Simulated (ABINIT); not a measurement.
# A GW run on Cs2SnI6 (Fm-3m) in ABINIT, with inputs changed

What do changed inputs do to GW on Cs2SnI6 (Fm-3m)?

Main program and level: ABINIT 10.8.3; PBE and many-body steps on it, plane waves.

### Step 1. Starting point

It takes space group Fm-3m (No. 225, cubic). The conventional cell has a = 11.628 Å, b = 11.628 Å, c = 11.628 Å, α = 90.00°, β = 90.00°, γ = 90.00°. Nearest to Cs lie 12 I at 4.11 Å. Nearest to Sn lie 6 I at 2.85 Å. I has 1 Sn at 2.85 Å and 4 Cs at 4.11 Å nearest. Farther neighbours and most contacts between anions are not listed.

The cell and positions come from the Crystallography Open Database and are kept as given unless a step says otherwise. Spin-orbit coupling is left out unless a step names it.

### Step 2. Screening, 2×2×2 mesh, 279 bands, screening to 108.8 eV

This step: ABINIT 10.8.3; RPA screening on PBE, plane waves, norm-conserving pseudopotentials.

The RPA dielectric matrix is built and inverted for each q.

The input, run.abi:

```
acell 3*1.0 Angstrom
rprim 
  -0.000000000000 5.813800000000 5.813800000000
  5.813800000000 -0.000000000000 5.813800000000
  5.813800000000 5.813800000000 -0.000000000000
ntypat 3
znucl 55 50 53
natom 9
typat 1 1 2 3 3 3 3 3 3
xred 
  0.250000000000 0.250000000000 0.250000000000
  0.750000000000 0.750000000000 0.750000000000
  0.000000000000 0.000000000000 0.000000000000
  0.754640000000 0.245360000000 0.245360000000
  0.245360000000 0.754640000000 0.245360000000
  0.245360000000 0.754640000000 0.754640000000
  0.754640000000 0.245360000000 0.754640000000
  0.245360000000 0.245360000000 0.754640000000
  0.754640000000 0.754640000000 0.245360000000
pp_dirpath "pseudos"
pseudos "Cs.upf, Sn.upf, I.upf"
ecut 32
ngkpt 2 2 2
nshiftk 1
shiftk 0 0 0
kptopt 1
chksymbreak 0
istwfk *1
occopt 1
irdwfk 1
optdriver 3
nband 279
ecuteps 4
inclvkb 2
awtr 1
symchi 1
indata_prefix "in"
outdata_prefix "out"
tmpdata_prefix "tmp"
```

On the command line:

```bash
$ OMP_NUM_THREADS=1 mpirun -n 16 abinit run.abi > log
```

Output:

```text
.Version 10.8.3 of ABINIT. v10.8.2 released Aug 2026.

 Symmetries : space group Fm -3 m (#225); Bravais cF (face-center cubic)
[... echo of the input left out ...]
== DATASET  1 ==================================================================
-   mpi_nproc: 16, omp_nthreads: 1 (-1 if OMP is not activated)

--- !DatasetInfo
iteration_state: {dtset: 1, }
dimensions: {natom: 9, nkpt: 3, mband: 279, nsppol: 1, nspinor: 1, nspden: 1, mpw: 22995, }
cutoff_energies: {ecut:  32.0, pawecutdg:  -1.0, }
electrons: {nelect:   7.40000000E+01, charge:   0.00000000E+00, occopt:   1.00000000E+00, tsmear:   1.00000000E-02, }

 SCREENING: Calculation of the susceptibility and dielectric matrices

 Based on a program developped by R.W. Godby, V. Olevano, G. Onida, and L. Reining.
 Incorporated in ABINIT by V. Olevano, G.-M. Rignanese, and M. Torrent.
.Using double precision arithmetic ; gwpc =  8

[... cell and pseudopotentials left out ...]
--------------------------------------------------------------------------------

 ==== K-mesh for the wavefunctions ====
 Number of points in the irreducible wedge :     3
[... list of points left out ...]
 Together with 48 symmetry operations and time-reversal symmetry
 yields     8 points in the full Brillouin Zone.

 ==== Q-mesh for the screening function ====
 Number of points in the irreducible wedge :     3
[... list of points left out ...]
 Together with 48 symmetry operations and time-reversal symmetry
 yields     8 points in the full Brillouin Zone.

 setmesh: FFT mesh size selected  =    54x   54x   54
          total number of points  =       157464

 vcoul_init : cutoff-mode = AUXILIARY_FUNCTION
 q-points for optical limit:   1
     1)      0.000010    0.000020    0.000030

- screening: taking advantage of time-reversal symmetry
- Maximum band index for partially occupied states nbvw = 37
- Remaining bands to be divided among processors   nbcw = 242
- Number of bands treated by each node ~15

 Number of electrons calculated from density =   74.0000; Expected =   74.0000
 average of density, n =  0.027901
 r_s =    2.0453
 omega_plasma =   16.1127 [eV]

 calculating chi0 at frequencies [eV] :
  1    0.000000E+00    0.000000E+00
  2    0.000000E+00    1.611269E+01

--------------------------------------------------------------------------------
  q-point number  1        q = ( 0.000000, 0.000000, 0.000000) [r.l.u.]
--------------------------------------------------------------------------------
[... chi0 elements left out ...]
 For q-point:  0.000010 0.000020 0.000030
  dielectric constant =  12.4917
  dielectric constant without local fields =  14.7304

  Average fulfillment of the sum rule on Im[epsilon] for q-point    1 :     79.45  [%]
[... wings left out ...]
  q-point number  2        q = ( 0.500000, 0.000000, 0.000000) [r.l.u.]
--------------------------------------------------------------------------------
[... chi0 elements left out ...]
  Average fulfillment of the sum rule on Im[epsilon] for q-point    2 :     84.84  [%]

 [... 1 further q-points ...]
```

Run time: 2.6 min. Hardware: 16 MPI ranks of Arm Neoverse V1, shared host; peak memory 16 GiB.

This step gave:

| Quantity | Value |
| --- | --- |
| ε∞ with local fields, on this mesh, along the program's q direction | 12.49 |
| the same without local fields | 14.73 |
| plasma frequency | 16.11 eV |
| plane waves in the screening matrix | 965 |

Local fields lower ε∞ by 15 %. On a Γ-centred mesh this coarse the value itself is usually too large, while a short band sum pulls it down.

### Step 3. Base

The self-energy is evaluated for the states that the input lists, and the levels follow from it, in one-shot runs by the linearised quasiparticle equation.

This step: G0W0 on PBE, plane waves, norm-conserving pseudopotentials.

Edit run.abi of step 2 so:

```diff
@@ -30,8 +30,15 @@
 irdwfk 1
-optdriver 3
+optdriver 4
 nband 279
+gwcalctyp 0
+ecutsigx 32
+symsigma 1
+nkptgw 1
+kptgw 
+  0.0000000000 0.0000000000 0.0000000000
+bdgw 
+  35 41
 ecuteps 4
-inclvkb 2
-awtr 1
-symchi 1
+irdscr 1
+ppmodel 1
 indata_prefix "in"
```

Output:

```text
.Version 10.8.3 of ABINIT. v10.8.2 released Aug 2026.

 Symmetries : space group Fm -3 m (#225); Bravais cF (face-center cubic)
[... echo of the input left out ...]
== DATASET  1 ==================================================================
-   mpi_nproc: 16, omp_nthreads: 1 (-1 if OMP is not activated)

--- !DatasetInfo
iteration_state: {dtset: 1, }
dimensions: {natom: 9, nkpt: 3, mband: 279, nsppol: 1, nspinor: 1, nspden: 1, mpw: 22995, }
cutoff_energies: {ecut:  32.0, pawecutdg:  -1.0, }
electrons: {nelect:   7.40000000E+01, charge:   0.00000000E+00, occopt:   1.00000000E+00, tsmear:   1.00000000E-02, }

 SIGMA: Calculation of the GW corrections

 Based on a program developped by R.W. Godby, V. Olevano, G. Onida, and L. Reining.
 Incorporated in ABINIT by V. Olevano, G.-M. Rignanese, and M. Torrent.
.Using double precision arithmetic ; gwpc =  8

[... cell and pseudopotentials left out ...]
--------------------------------------------------------------------------------

 ==== K-mesh for the wavefunctions ====
 Number of points in the irreducible wedge :     3
[... list of points left out ...]
 Together with 48 symmetry operations and time-reversal symmetry
 yields     8 points in the full Brillouin Zone.

 ==== Q-mesh for screening function ====
 Number of points in the irreducible wedge :     3
[... list of points left out ...]
 Together with 48 symmetry operations and time-reversal symmetry
 yields     8 points in the full Brillouin Zone.

 vcoul_init : cutoff-mode = AUXILIARY_FUNCTION
 q-points for optical limit:   1
     1)      0.000010    0.000020    0.000030
 setmesh: FFT mesh size selected  =    80x   80x   80
          total number of points  =       512000

 Number of electrons calculated from density =   74.0000; Expected =   74.0000
 average of density, n =  0.027901
 r_s =    2.0453
 omega_plasma =   16.1127 [eV]

 === KS Band Gaps ===
  >>>> For spin  1
   Minimum direct gap =   0.1376 [eV], located at k-point      :   0.0000  0.0000  0.0000
   Fundamental gap    =   0.1376 [eV], Top of valence bands at :   0.0000  0.0000  0.0000
                                       Bottom of conduction at :   0.0000  0.0000  0.0000
 SIGMA fundamental parameters:
 PLASMON POLE MODEL  1
 number of plane-waves for SigmaX                22995
 number of plane-waves for SigmaC and W            965
 number of plane-waves for wavefunctions         22995
 number of bands                                   279
 number of independent spin polarizations            1
 number of spinorial components                      1
 number of k-points in IBZ                           3
 number of q-points in IBZ                           3
 number of symmetry operations                      48
 number of k-points in BZ                            8
 number of q-points in BZ                            8
 number of frequencies for dSigma/dE                 9
 frequency step for dSigma/dE [eV]                0.25
 number of omega for Sigma on real axis              0
 max omega for Sigma on real axis  [eV]           0.00
 zcut for avoiding poles [eV]                     0.10

 EPSILON^-1 parameters (SCR file):
 dimension of the eps^-1 matrix on file            965
 dimension of the eps^-1 matrix used               965
 number of plane-waves for wavefunctions         22995
 number of bands                                   279
 number of q-points in IBZ                           3
 number of frequencies                               2
 number of real frequencies                          1
 number of imag frequencies                          1

 matrix elements of self-energy operator (all in [eV])

 Perturbative Calculation

--- !SelfEnergy_ee
iteration_state: {dtset: 1, }
kpoint     : [   0.000,    0.000,    0.000, ]
spin       : 1
KS_gap     :    0.138
QP_gap     :    1.091
Delta_QP_KS:    0.953
data: !SigmaeeData |
     Band     E0 <VxcDFT>   SigX SigC(E0)      Z dSigC/dE  Sig(E)    E-E0       E
       35   1.486 -11.502 -14.064   2.174   0.783  -0.277 -11.806  -0.303   1.182
       36   1.486 -11.502 -14.064   2.174   0.783  -0.277 -11.806  -0.303   1.182
       37   1.486 -11.502 -14.064   2.174   0.783  -0.277 -11.806  -0.303   1.182
       38   1.623 -10.601  -7.861  -1.918   0.789  -0.267  -9.952   0.650   2.273
       39   5.522  -9.630  -5.860  -3.018   0.799  -0.251  -9.030   0.601   6.122
       40   5.522  -9.630  -5.860  -3.018   0.799  -0.251  -9.030   0.601   6.122
       41   5.522  -9.630  -5.860  -3.018   0.799  -0.251  -9.030   0.601   6.122

== END DATASET(S) ==============================================================
================================================================================

 -outvars: echo values of variables after computation  --------
           etotal      0.0000000000E+00
            nband         279
             nkpt           3
          spgroup         225
 [... the other variables as echoed above ...]

 Calculation completed.
```

Elapsed: 30 s, on 16 MPI ranks; peak memory 9.7 GiB.

This step gave:

```
G0W0 gap on the points computed              : 1.091 eV
starting gap on the mesh                     : 0.1377 eV
k of the valence top                         : 0, 0, 0
k of the conduction bottom                   : 0, 0, 0
Z at the valence top                         : 0.783
Z at the conduction bottom                   : 0.789
least direct G0W0 gap on the computed points : 1.091 eV
```

The gap on the mesh goes from 0.14 eV to 1.09 eV, a correction of +0.95 eV.

### Step 4. Exchange cutoff

Edit run.abi of step 3 so:

```diff
@@ -33,3 +33,3 @@
 gwcalctyp 0
-ecutsigx 32
+ecutsigx 4.8
 symsigma 1
```

Output:

```text
.Version 10.8.3 of ABINIT. v10.8.2 released Aug 2026.

 Symmetries : space group Fm -3 m (#225); Bravais cF (face-center cubic)
[... echo of the input left out ...]
== DATASET  1 ==================================================================
-   mpi_nproc: 16, omp_nthreads: 1 (-1 if OMP is not activated)

--- !DatasetInfo
iteration_state: {dtset: 1, }
dimensions: {natom: 9, nkpt: 3, mband: 279, nsppol: 1, nspinor: 1, nspden: 1, mpw: 22995, }
cutoff_energies: {ecut:  32.0, pawecutdg:  -1.0, }
electrons: {nelect:   7.40000000E+01, charge:   0.00000000E+00, occopt:   1.00000000E+00, tsmear:   1.00000000E-02, }

 SIGMA: Calculation of the GW corrections

 Based on a program developped by R.W. Godby, V. Olevano, G. Onida, and L. Reining.
 Incorporated in ABINIT by V. Olevano, G.-M. Rignanese, and M. Torrent.
.Using double precision arithmetic ; gwpc =  8

[... cell and pseudopotentials left out ...]
--------------------------------------------------------------------------------

 ==== K-mesh for the wavefunctions ====
 Number of points in the irreducible wedge :     3
[... list of points left out ...]
 Together with 48 symmetry operations and time-reversal symmetry
 yields     8 points in the full Brillouin Zone.

 ==== Q-mesh for screening function ====
 Number of points in the irreducible wedge :     3
[... list of points left out ...]
 Together with 48 symmetry operations and time-reversal symmetry
 yields     8 points in the full Brillouin Zone.

 vcoul_init : cutoff-mode = AUXILIARY_FUNCTION
 q-points for optical limit:   1
     1)      0.000010    0.000020    0.000030
 setmesh: FFT mesh size selected  =    60x   60x   60
          total number of points  =       216000

 Number of electrons calculated from density =   74.0000; Expected =   74.0000
[...]
number of q-points in BZ                            8
 number of frequencies for dSigma/dE                 9
 frequency step for dSigma/dE [eV]                0.25
 number of omega for Sigma on real axis              0
 max omega for Sigma on real axis  [eV]           0.00
 zcut for avoiding poles [eV]                     0.10

 EPSILON^-1 parameters (SCR file):
 dimension of the eps^-1 matrix on file            965
 dimension of the eps^-1 matrix used               965
 number of plane-waves for wavefunctions         22995
 number of bands                                   279
 number of q-points in IBZ                           3
 number of frequencies                               2
 number of real frequencies                          1
 number of imag frequencies                          1

 matrix elements of self-energy operator (all in [eV])

 Perturbative Calculation

--- !SelfEnergy_ee
iteration_state: {dtset: 1, }
kpoint     : [   0.000,    0.000,    0.000, ]
spin       : 1
KS_gap     :    0.138
QP_gap     :    1.175
Delta_QP_KS:    1.037
data: !SigmaeeData |
     Band     E0 <VxcDFT>   SigX SigC(E0)      Z dSigC/dE  Sig(E)    E-E0       E
       35   1.486 -11.502 -14.054   2.174   0.783  -0.277 -11.799  -0.296   1.189
       36   1.486 -11.502 -14.054   2.174   0.783  -0.277 -11.799  -0.296   1.189
       37   1.486 -11.502 -14.054   2.174   0.783  -0.277 -11.799  -0.296   1.189
       38   1.623 -10.601  -7.745  -1.918   0.789  -0.267  -9.860   0.741   2.364
       39   5.522  -9.630  -5.782  -3.018   0.799  -0.251  -8.967   0.663   6.185
       40   5.522  -9.630  -5.782  -3.018   0.799  -0.251  -8.967   0.663   6.185
       41   5.522  -9.630  -5.782  -3.018   0.799  -0.251  -8.967   0.663   6.185

== END DATASET(S) ==============================================================
================================================================================

 -outvars: echo values of variables after computation  --------
           etotal      0.0000000000E+00
            nband         279
             nkpt           3
          spgroup         225
 [... the other variables as echoed above ...]

 Calculation completed.
```

Wall time 27 s (16 MPI ranks); peak memory 8.8 GiB.

This step gave:

```
G0W0 gap on the points computed              : 1.175 eV
starting gap on the mesh                     : 0.1377 eV
k of the valence top                         : 0, 0, 0
k of the conduction bottom                   : 0, 0, 0
Z at the valence top                         : 0.783
Z at the conduction bottom                   : 0.789
least direct G0W0 gap on the computed points : 1.175 eV
```

### Step 5. Broadening of the poles

Edit run.abi of step 4 so:

```diff
@@ -33,3 +33,3 @@
 gwcalctyp 0
-ecutsigx 4.8
+ecutsigx 32
 symsigma 1
@@ -43,2 +43,3 @@
 ppmodel 1
+zcut 0.01 eV
 indata_prefix "in"
```

Output:

```text
.Version 10.8.3 of ABINIT. v10.8.2 released Aug 2026.

 Symmetries : space group Fm -3 m (#225); Bravais cF (face-center cubic)
[... echo of the input left out ...]
== DATASET  1 ==================================================================
-   mpi_nproc: 16, omp_nthreads: 1 (-1 if OMP is not activated)

--- !DatasetInfo
iteration_state: {dtset: 1, }
dimensions: {natom: 9, nkpt: 3, mband: 279, nsppol: 1, nspinor: 1, nspden: 1, mpw: 22995, }
cutoff_energies: {ecut:  32.0, pawecutdg:  -1.0, }
[...]
39   5.522  -9.630  -5.860  -3.019   0.799  -0.252  -9.030   0.600   6.121
       40   5.522  -9.630  -5.860  -3.019   0.799  -0.252  -9.030   0.600   6.121
       41   5.522  -9.630  -5.860  -3.019   0.799  -0.252  -9.030   0.600   6.121

== END DATASET(S) ==============================================================
================================================================================

 -outvars: echo values of variables after computation  --------
           etotal      0.0000000000E+00
            nband         279
             nkpt           3
          spgroup         225
 [... the other variables as echoed above ...]

 Calculation completed.
```

Wall time 29 s (16 MPI ranks); peak memory 9.8 GiB; 7.6 min of CPU time.

This step gave:

| Item | Value |
| --- | --- |
| G0W0 gap on the points computed | 1.091 eV |
| starting gap on the mesh | 0.1377 eV |
| k of the valence top | 0, 0, 0 |
| k of the conduction bottom | 0, 0, 0 |
| least direct G0W0 gap on the computed points | 1.091 eV |

Against G0W0 in ABINIT (2×2×2 mesh, 279 bands, screening to 108.8 eV, Godby-Needs plasmon pole), the gap moves by +0.000 eV.

[end of part 1 of 2]

[Paths, hosts, dates, memory and timing lines, banners, echoed tables and standing remarks are left out of the program output.]

[Logs are printed without paths, hosts, clocks, repeated set-up lines and the standing remarks that a program may print on its own settings, such as how far it seeks lower states.]

[Runs of the session that timed out or met a known fault of the program may be left out.]

[Hosts, paths, dates, database ids (printed as entryN), source tags and the programs' standing remarks are cut or masked in the printed files.]

[G0W0 gaps are taken among the corrected bands and points alone; a level outside them can change the order at an edge.]

[Where the unnamed code stands beside ABINIT at settings called matched, ABINIT's density can come from a denser mesh and the files from another edition; pairs whose starting gaps differed by over 0.03 eV were left out, so agreement reads better than it is.]
